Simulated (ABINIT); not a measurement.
Two runs on TlBr (Pm-3m).

```xyz
2
Lattice="3.9800 0.0000 0.0000 0.0000 3.9800 0.0000 0.0000 0.0000 3.9800" Properties=species:S:1:pos:R:3 pbc="T T T"
Tl    0.0000    0.0000    0.0000
Br    1.9900    1.9900    1.9900
```

The cell and positions come from the Crystallography Open Database and are kept as given unless a step says otherwise. Spin-orbit coupling is left out unless a run names it.

The first (ABINIT, G0W0 on PBE, norm-conserving files, 2×2×2 mesh, 51 bands, screening to 106.1 eV, Godby-Needs plasmon pole) moved the gap on the mesh from 1.86 eV to 2.33 eV.

Q: What gap does the second give (ABINIT, evGW on PBE, norm-conserving files, 2×2×2 mesh, 51 bands, screening to 106.1 eV, Godby-Needs plasmon pole, carried to self-consistency)?

2.57 eV, that is +0.24 eV from the first. Updating W too weakens the screening and widens the gap further.

The 2×2×2 mesh is coarse for this cell, which bears on the long-range parts of exchange and screening.

Where an edge is built on 6p states of lead, bismuth or thallium, scalar-relativistic gaps usually stand too wide, by a few tenths to over one eV.

Measured cost of this study's runs, whether or not they are used above (ABINIT, PBE, TlBr, 2 atoms, cutoff 27 Ha), all on 4 MPI ranks of Arm Neoverse V1, shared host:

| run | k-mesh | bands | screening cutoff | frequencies | runs | wall time |
| --- | --- | --- | --- | --- | --- | --- |
| SCF | 6×6×6 | – | – | – | 1 | 8.5 s |
| states at fixed density | 2×2×2 | 55 | – | – | 1 | 6.2 s |
| screening | 2×2×2 | 51 | 3.9 Ha | plasmon pole | 1 | 3.2 s |
| G0W0 self-energy | 2×2×2 | 51 | 3.9 Ha | plasmon pole | 1 | 3.6 s |
| screening, one cycle | 2×2×2 | 51 | 3.9 Ha | plasmon pole | 6 | 2.7 to 2.9 s each |
| evGW self-energy, one cycle | 2×2×2 | 51 | 3.9 Ha | plasmon pole | 3 | 12 s each |

Each time is that of one step. Some steps read the files of earlier runs, which need not all be listed here.

[Paths, hosts, dates, memory and timing lines, banners, echoed tables and standing remarks are left out of the program output.]

[Logs are printed without paths, hosts, clocks, repeated set-up lines and the standing remarks that a program may print on its own settings, such as how far it seeks lower states.]

[Runs of the session that timed out or met a known fault of the program may be left out.]

[Hosts, paths, dates, database ids (printed as entryN), source tags and the programs' standing remarks are cut or masked in the printed files.]

[G0W0 gaps are taken among the corrected bands and points alone; a level outside them can change the order at an edge.]

[Where the unnamed code stands beside ABINIT at settings called matched, ABINIT's density can come from a denser mesh and the files from another edition; pairs whose starting gaps differed by over 0.03 eV were left out, so agreement reads better than it is.]
